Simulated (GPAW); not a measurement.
# PbI2: what the settings do to the optical spectrum

Settings are changed, step by step, from a base run on PbI2.

Method: DFT, PBE, plane-wave PAW (GPAW data sets), scalar-relativistic, RPA, optical limit, in GPAW 26.7.0.

**1. The structure**

The structure is trigonal, space group P-3m1 (No. 164). Conventional cell: a = 4.555 Å, b = 4.555 Å, c = 6.977 Å, α = 90.00°, β = 90.00°, γ = 120.00°. Nearest to Pb lie 6 I at 3.21 Å. Nearest to I lie 3 Pb at 3.21 Å. Farther neighbours and most contacts between anions are not listed.

Coordinates:

```
Pb I
1.0
     4.55500    0.00000    0.00000
    -2.27750    3.94475    0.00000
     0.00000    0.00000    6.97700
Pb I
1 2
Direct
  0.00000 0.00000 0.00000
  0.66667 0.33333 0.73500
  0.33333 0.66667 0.26500
```

**2. Dielectric function, RPA**

Transitions between filled and empty bands, summed over the zone, give the optical response, so mesh, band count and broadening shape it.

The induced potential is part of this response.

df.py

```python
from gpaw.response.df import DielectricFunction

df = DielectricFunction('full.gpw', frequencies={'type': 'nonlinear', 'domega0': 0.03, 'omega2': 8},
                        ecut=50,
                        eta=0.15,
                        nbands=103,
                        txt='df.txt')
for direction in ['x', 'z']:
    df.get_dielectric_function(xc='RPA', direction=direction, filename=f'df_{direction}.csv')
```

On the command line:

```console
$ OMP_NUM_THREADS=1 python df.py
```

Numbers of over 12 decimals in the logs are rounded to 6 here.

The log of the run:

```text
Using integrator: PointIntegrator
NonLinearFrequencyDescriptor(from 0.000 to 59.990 eV, 488 points)
Nonperiodic BCs:  [False False False]
Using integrator: PointIntegrator
NonLinearFrequencyDescriptor(from 0.000 to 59.990 eV, 488 points)
Nonperiodic BCs:  [False False False]

Calculating chi0 body with:
    Ground state adapter containing:
    Number of spins: 1
    Number of kpoints: 405
    Number of irreducible kpoints: 50
    Number of completely occupied states: 14
    Number of partially occupied states: 14

    Linear response parametrization:
    q_c: [0.0, 0.0, 0.0]
[...]
Calculating chi0 optical extensions with:
    Ground state adapter containing:
    Number of spins: 1
    Number of kpoints: 405
    Number of irreducible kpoints: 50
    Number of completely occupied states: 14
    Number of partially occupied states: 14

    Linear response parametrization:
    Number of frequency points: 488
    Planewave cutoff: 50.0
    Number of bands: 103
    Number of planewaves: 99
    Broadening (eta): 0.15
Integrating chi0 head and wings.

Symmetries of q_c:
    Direct symmetries (Uq -> q): 12
    Indirect symmetries (TUq -> q): 0
In total 12 allowed symmetries.

50 groups of equivalent kpoints. 87.654321% reduction.

Integral kind: spectral function wings
```

Elapsed: 59 s, on 1 thread of Arm Neoverse V1, shared host; peak memory 0.49 GiB.

Read-outs, printed or worked out from the files:

| Property | Result |
| --- | --- |
| electronic dielectric constant ε∞, mean over x, y and z (by symmetry where fewer were run) | 5.713 |
| main peak of Im epsilon, first axis | 4.226 eV |

Values under the direct gap are tails of Lorentzian lines. Table of Im ε by photon energy; read off at these points:

| photon energy (eV) | E ∥ x | E ∥ z |
| --- | --- | --- |
| 0.00 | 0 | 0 |
| 0.50 | 0.0432 | 0.0201 |
| 1.00 | 0.0961 | 0.0440 |
| 1.50 | 0.176 | 0.0789 |
| 2.00 | 0.330 | 0.155 |
| 2.50 | 0.842 | 0.396 |
| 3.00 | 3.35 | 0.891 |
| 3.50 | 10.8 | 2.63 |
| 4.00 | 13.3 | 4.60 |
| 4.24 | 13.8 | 5.36 |
| 4.50 | 11.2 | 5.19 |
| 4.93 | 6.42 | 5.60 |
| 5.00 | 5.97 | 5.44 |
| 5.50 | 3.71 | 4.50 |
| 6.00 | 2.21 | 4.38 |
| 6.50 | 1.74 | 6.81 |
| 7.00 | 1.37 | 3.45 |
| 7.50 | 2.46 | 2.29 |
| 7.79 | 3.01 | 3.21 |
| 8.00 | 2.79 | 3.66 |
| 8.50 | 2.10 | 2.96 |
| 9.00 | 2.00 | 2.96 |
| 9.50 | 1.81 | 2.45 |
| 10.00 | 1.62 | 2.04 |
| 10.50 | 1.56 | 1.96 |
| 11.00 | 1.52 | 1.79 |
| 11.50 | 1.48 | 1.46 |
| 12.00 | 1.78 | 1.50 |
| 12.50 | 1.16 | 1.50 |
| 13.00 | 0.861 | 0.945 |
| 13.50 | 0.648 | 0.697 |

The Im ε (E ∥ x) has its highest peak at 4.24 eV. 

**3. Scissors of 0.4 eV**

The gap is opened by hand; the transitions move up and the static response falls.

df.py: that of step 2 with these lines changed.

```diff
@@ -6,2 +6,3 @@
                         nbands=103,
+                        eshift=0.4,
                         txt='df.txt')
```

On the command line:

```console
$ OMP_NUM_THREADS=1 python df.py
```

The log of the run:

```text
Using integrator: PointIntegrator
NonLinearFrequencyDescriptor(from 0.000 to 59.990 eV, 488 points)
Nonperiodic BCs:  [False False False]
Using integrator: PointIntegrator
NonLinearFrequencyDescriptor(from 0.000 to 59.990 eV, 488 points)
Nonperiodic BCs:  [False False False]

Calculating chi0 body with:
    Ground state adapter containing:
    Number of spins: 1
    Number of kpoints: 405
    Number of irreducible kpoints: 50
    Number of completely occupied states: 14
    Number of partially occupied states: 14

    Linear response parametrization:
    q_c: [0.0, 0.0, 0.0]
[...]
Calculating chi0 optical extensions with:
    Ground state adapter containing:
    Number of spins: 1
    Number of kpoints: 405
    Number of irreducible kpoints: 50
    Number of completely occupied states: 14
    Number of partially occupied states: 14

    Linear response parametrization:
    Number of frequency points: 488
    Planewave cutoff: 50.0
    Number of bands: 103
    Number of planewaves: 99
    Broadening (eta): 0.15
Integrating chi0 head and wings.

Symmetries of q_c:
    Direct symmetries (Uq -> q): 12
    Indirect symmetries (TUq -> q): 0
In total 12 allowed symmetries.

50 groups of equivalent kpoints. 87.654321% reduction.

Integral kind: spectral function wings
```

Wall time 58 s (1 thread); peak memory 0.49 GiB.

Read-outs, printed or worked out from the files:

* electronic dielectric constant ε∞, mean over x, y and z (by symmetry where fewer were run): 5.376
* main peak of Im epsilon, first axis: 4.628 eV

The runs together, line E ∥ x. Im ε, E ∥ x against photon energy; read off at these points:

| photon energy (eV) | base run | scissors of 0.4 eV |
| --- | --- | --- |
| 0.00 | 0 | 0 |
| 0.50 | 0.0432 | 0.0322 |
| 1.00 | 0.0961 | 0.0701 |
| 1.50 | 0.176 | 0.122 |
| 2.00 | 0.330 | 0.209 |
| 2.50 | 0.842 | 0.391 |
| 3.00 | 3.35 | 1.12 |
| 3.50 | 10.8 | 4.67 |
| 4.00 | 13.3 | 11.5 |
| 4.24 | 13.8 | 12.1 |
| 4.50 | 11.2 | 13.7 |
| 4.61 | 9.95 | 13.8 |
| 5.00 | 5.97 | 10.1 |
| 5.50 | 3.71 | 5.78 |
| 6.00 | 2.21 | 3.29 |
| 6.50 | 1.74 | 1.97 |
| 7.00 | 1.37 | 1.73 |
| 7.50 | 2.46 | 1.42 |
| 7.79 | 3.01 | 2.03 |
| 8.00 | 2.79 | 2.77 |
| 8.50 | 2.10 | 2.63 |
| 9.00 | 2.00 | 2.10 |
| 9.50 | 1.81 | 1.90 |
| 10.00 | 1.62 | 1.72 |
| 10.50 | 1.56 | 1.66 |
| 11.00 | 1.52 | 1.55 |
| 11.50 | 1.48 | 1.55 |
| 12.00 | 1.78 | 1.57 |
| 12.50 | 1.16 | 1.68 |
| 13.00 | 0.861 | 1.10 |
| 13.50 | 0.648 | 0.824 |

ε∞ goes from 5.71 to 5.38 and the main peak goes from 4.23 to 4.63 eV, at about the same cost.

**4. Scissors of 0.8 eV**

A scissors shift moves all empty bands up rigidly, as a cheap stand-in for the quasiparticle correction.

df.py: that of step 3 with these lines changed.

```diff
@@ -6,3 +6,3 @@
                         nbands=103,
-                        eshift=0.4,
+                        eshift=0.8,
                         txt='df.txt')
```

On the command line:

```console
$ OMP_NUM_THREADS=1 python df.py
```

The log of the run:

```text
Using integrator: PointIntegrator
NonLinearFrequencyDescriptor(from 0.000 to 59.990 eV, 488 points)
Nonperiodic BCs:  [False False False]
Using integrator: PointIntegrator
NonLinearFrequencyDescriptor(from 0.000 to 59.990 eV, 488 points)
Nonperiodic BCs:  [False False False]

Calculating chi0 body with:
    Ground state adapter containing:
    Number of spins: 1
    Number of kpoints: 405
    Number of irreducible kpoints: 50
    Number of completely occupied states: 14
    Number of partially occupied states: 14

    Linear response parametrization:
    q_c: [0.0, 0.0, 0.0]
[...]
Calculating chi0 optical extensions with:
    Ground state adapter containing:
    Number of spins: 1
    Number of kpoints: 405
    Number of irreducible kpoints: 50
    Number of completely occupied states: 14
    Number of partially occupied states: 14

    Linear response parametrization:
    Number of frequency points: 488
    Planewave cutoff: 50.0
    Number of bands: 103
    Number of planewaves: 99
    Broadening (eta): 0.15
Integrating chi0 head and wings.

Symmetries of q_c:
    Direct symmetries (Uq -> q): 12
    Indirect symmetries (TUq -> q): 0
In total 12 allowed symmetries.

50 groups of equivalent kpoints. 87.654321% reduction.

Integral kind: spectral function wings
```

It took 58 s on 1 thread; peak memory 0.49 GiB.

This step gave:

| Property | Result |
| --- | --- |
| electronic dielectric constant ε∞, mean over x, y and z (by symmetry where fewer were run) | 5.089 |
| main peak of Im epsilon, first axis | 5.027 eV |

The runs together, line E ∥ x. Im ε, E ∥ x against photon energy; read off at these points:

| photon energy (eV) | base run | scissors of 0.8 eV |
| --- | --- | --- |
| 0.000 | 0 | 0 |
| 0.250 | 0.0210 | 0.0122 |
| 0.500 | 0.0432 | 0.0247 |
| 0.750 | 0.0676 | 0.0382 |
| 1.000 | 0.0961 | 0.0530 |
| 1.250 | 0.131 | 0.0699 |
| 1.500 | 0.176 | 0.0898 |
| 1.750 | 0.238 | 0.114 |
| 2.000 | 0.330 | 0.145 |
| 2.250 | 0.487 | 0.185 |
| 2.500 | 0.842 | 0.241 |
| 2.750 | 1.63 | 0.324 |
| 3.000 | 3.35 | 0.462 |
| 3.250 | 6.98 | 0.754 |
| 3.500 | 10.8 | 1.46 |
| 3.750 | 11.6 | 2.83 |
| 4.000 | 13.3 | 6.22 |
| 4.250 | 13.8 | 10.1 |
| 4.500 | 11.2 | 11.5 |
| 4.750 | 8.59 | 12.9 |
| 5.000 | 5.97 | 13.8 |
| 5.250 | 5.46 | 12.1 |
| 5.500 | 3.71 | 9.24 |
| 5.750 | 2.89 | 6.33 |
| 6.000 | 2.21 | 5.74 |
| 6.250 | 1.73 | 4.05 |
| 6.500 | 1.74 | 3.01 |
| 6.750 | 1.53 | 2.40 |
| 7.000 | 1.37 | 1.83 |
| 7.250 | 1.66 | 1.71 |
| 7.500 | 2.46 | 1.61 |
| 7.750 | 2.98 | 1.39 |
| 7.788 | 3.01 | 1.38 |
| 8.000 | 2.79 | 1.58 |
| 8.250 | 2.27 | 2.27 |
| 8.500 | 2.10 | 2.95 |
| 8.750 | 2.12 | 2.90 |
| 9.000 | 2.00 | 2.41 |
| 9.250 | 1.84 | 2.11 |
| 9.500 | 1.81 | 2.12 |
| 9.750 | 1.59 | 2.07 |
| 10.000 | 1.62 | 1.87 |
| 10.250 | 1.65 | 1.85 |
| 10.500 | 1.56 | 1.64 |
| 10.750 | 1.50 | 1.63 |
| 11.000 | 1.52 | 1.68 |
| 11.250 | 1.54 | 1.58 |
| 11.500 | 1.48 | 1.53 |
| 11.750 | 1.70 | 1.54 |
| 12.000 | 1.78 | 1.57 |
| 12.250 | 1.42 | 1.48 |
| 12.500 | 1.16 | 1.68 |
| 12.750 | 0.967 | 1.82 |
| 13.000 | 0.861 | 1.52 |
| 13.250 | 0.748 | 1.23 |
| 13.500 | 0.648 | 1.03 |
| 13.750 | 0.608 | 0.889 |

ε∞ goes from 5.71 to 5.09 and the main peak goes from 4.23 to 5.03 eV, at about the same cost.

**5. Scissors of 1.2 eV**

df.py: that of step 4 with these lines changed.

```diff
@@ -6,3 +6,3 @@
                         nbands=103,
-                        eshift=0.8,
+                        eshift=1.2,
                         txt='df.txt')
```

On the command line:

```console
$ OMP_NUM_THREADS=1 python df.py
```

The log of the run:

```text
Using integrator: PointIntegrator
NonLinearFrequencyDescriptor(from 0.000 to 59.990 eV, 488 points)
Nonperiodic BCs:  [False False False]
Using integrator: PointIntegrator
NonLinearFrequencyDescriptor(from 0.000 to 59.990 eV, 488 points)
Nonperiodic BCs:  [False False False]

Calculating chi0 body with:
    Ground state adapter containing:
    Number of spins: 1
    Number of kpoints: 405
    Number of irreducible kpoints: 50
    Number of completely occupied states: 14
    Number of partially occupied states: 14

    Linear response parametrization:
    q_c: [0.0, 0.0, 0.0]
[...]
Calculating chi0 optical extensions with:
    Ground state adapter containing:
    Number of spins: 1
    Number of kpoints: 405
    Number of irreducible kpoints: 50
    Number of completely occupied states: 14
    Number of partially occupied states: 14

    Linear response parametrization:
    Number of frequency points: 488
    Planewave cutoff: 50.0
    Number of bands: 103
    Number of planewaves: 99
    Broadening (eta): 0.15
Integrating chi0 head and wings.

Symmetries of q_c:
    Direct symmetries (Uq -> q): 12
    Indirect symmetries (TUq -> q): 0
In total 12 allowed symmetries.

50 groups of equivalent kpoints. 87.654321% reduction.

Integral kind: spectral function wings
```

Elapsed: 59 s, on 1 thread; peak memory 0.49 GiB.

This step gave:

```
electronic dielectric constant ε∞, mean over x, y and z (by symmetry where fewer were run) : 4.842
main peak of Im epsilon, first axis                                                        : 5.425 eV
```

The runs together, line E ∥ x. The Im ε, E ∥ x by photon energy; read off at these points:

| photon energy (eV) | base run | scissors of 1.2 eV |
| --- | --- | --- |
| 0.000 | 0 | 0 |
| 0.250 | 0.0210 | 0.00960 |
| 0.500 | 0.0432 | 0.0195 |
| 0.750 | 0.0676 | 0.0299 |
| 1.000 | 0.0961 | 0.0412 |
| 1.250 | 0.131 | 0.0539 |
| 1.500 | 0.176 | 0.0684 |
| 1.750 | 0.238 | 0.0854 |
| 2.000 | 0.330 | 0.106 |
| 2.250 | 0.487 | 0.132 |
| 2.500 | 0.842 | 0.165 |
| 2.750 | 1.63 | 0.211 |
| 3.000 | 3.35 | 0.275 |
| 3.250 | 6.98 | 0.375 |
| 3.500 | 10.8 | 0.554 |
| 3.750 | 11.6 | 0.988 |
| 4.000 | 13.3 | 1.85 |
| 4.250 | 13.8 | 3.99 |
| 4.500 | 11.2 | 7.78 |
| 4.750 | 8.59 | 11.4 |
| 5.000 | 5.97 | 11.9 |
| 5.250 | 5.46 | 13.6 |
| 5.416 | 4.22 | 13.9 |
| 5.500 | 3.71 | 13.8 |
| 5.750 | 2.89 | 10.7 |
| 6.000 | 2.21 | 8.00 |
| 6.250 | 1.73 | 5.89 |
| 6.500 | 1.74 | 5.18 |
| 6.750 | 1.53 | 3.53 |
| 7.000 | 1.37 | 2.84 |
| 7.250 | 1.66 | 2.10 |
| 7.500 | 2.46 | 1.68 |
| 7.750 | 2.98 | 1.77 |
| 7.788 | 3.01 | 1.75 |
| 8.000 | 2.79 | 1.48 |
| 8.250 | 2.27 | 1.39 |
| 8.500 | 2.10 | 1.79 |
| 8.750 | 2.12 | 2.65 |
| 9.000 | 2.00 | 3.03 |
| 9.250 | 1.84 | 2.74 |
| 9.500 | 1.81 | 2.21 |
| 9.750 | 1.59 | 2.13 |
| 10.000 | 1.62 | 2.16 |
| 10.250 | 1.65 | 1.96 |
| 10.500 | 1.56 | 1.86 |
| 10.750 | 1.50 | 1.80 |
| 11.000 | 1.52 | 1.61 |
| 11.250 | 1.54 | 1.65 |
| 11.500 | 1.48 | 1.65 |
| 11.750 | 1.70 | 1.58 |
| 12.000 | 1.78 | 1.53 |
| 12.250 | 1.42 | 1.55 |
| 12.500 | 1.16 | 1.54 |
| 12.750 | 0.967 | 1.53 |
| 13.000 | 0.861 | 1.77 |
| 13.250 | 0.748 | 1.78 |
| 13.500 | 0.648 | 1.40 |
| 13.750 | 0.608 | 1.16 |

ε∞ goes from 5.71 to 4.84 and the main peak goes from 4.23 to 5.42 eV, at about the same cost.

**6. Scissors of 1.6 eV**

df.py: that of step 5 with these lines changed.

```diff
@@ -6,3 +6,3 @@
                         nbands=103,
-                        eshift=1.2,
+                        eshift=1.6,
                         txt='df.txt')
```

On the command line:

```console
$ OMP_NUM_THREADS=1 python df.py
```

The log of the run:

```text
Using integrator: PointIntegrator
NonLinearFrequencyDescriptor(from 0.000 to 59.990 eV, 488 points)
Nonperiodic BCs:  [False False False]
Using integrator: PointIntegrator
NonLinearFrequencyDescriptor(from 0.000 to 59.990 eV, 488 points)
Nonperiodic BCs:  [False False False]

Calculating chi0 body with:
    Ground state adapter containing:
    Number of spins: 1
    Number of kpoints: 405
    Number of irreducible kpoints: 50
    Number of completely occupied states: 14
    Number of partially occupied states: 14

    Linear response parametrization:
    q_c: [0.0, 0.0, 0.0]
[...]
Calculating chi0 optical extensions with:
    Ground state adapter containing:
    Number of spins: 1
    Number of kpoints: 405
    Number of irreducible kpoints: 50
    Number of completely occupied states: 14
    Number of partially occupied states: 14

    Linear response parametrization:
    Number of frequency points: 488
    Planewave cutoff: 50.0
    Number of bands: 103
    Number of planewaves: 99
    Broadening (eta): 0.15
Integrating chi0 head and wings.

Symmetries of q_c:
    Direct symmetries (Uq -> q): 12
    Indirect symmetries (TUq -> q): 0
In total 12 allowed symmetries.

50 groups of equivalent kpoints. 87.654321% reduction.

Integral kind: spectral function wings
```

It took 59 s on 1 thread; peak memory 0.49 GiB.

Read-outs, printed or worked out from the files:

| Item | Value |
| --- | --- |
| electronic dielectric constant ε∞, mean over x, y and z (by symmetry where fewer were run) | 4.627 |
| main peak of Im epsilon, first axis | 5.824 eV |

(Part 1 of 2 ends here.)

[Machine, clock and banner lines and Python warnings are left out of the logs.]

[Logs are printed without paths, hosts, clocks, repeated set-up lines and the standing remarks that a program may print on its own settings, such as how far it seeks lower states.]

[Hosts, paths, dates, database ids (printed as entryN), source tags and the programs' standing remarks are cut or masked in the printed files.]
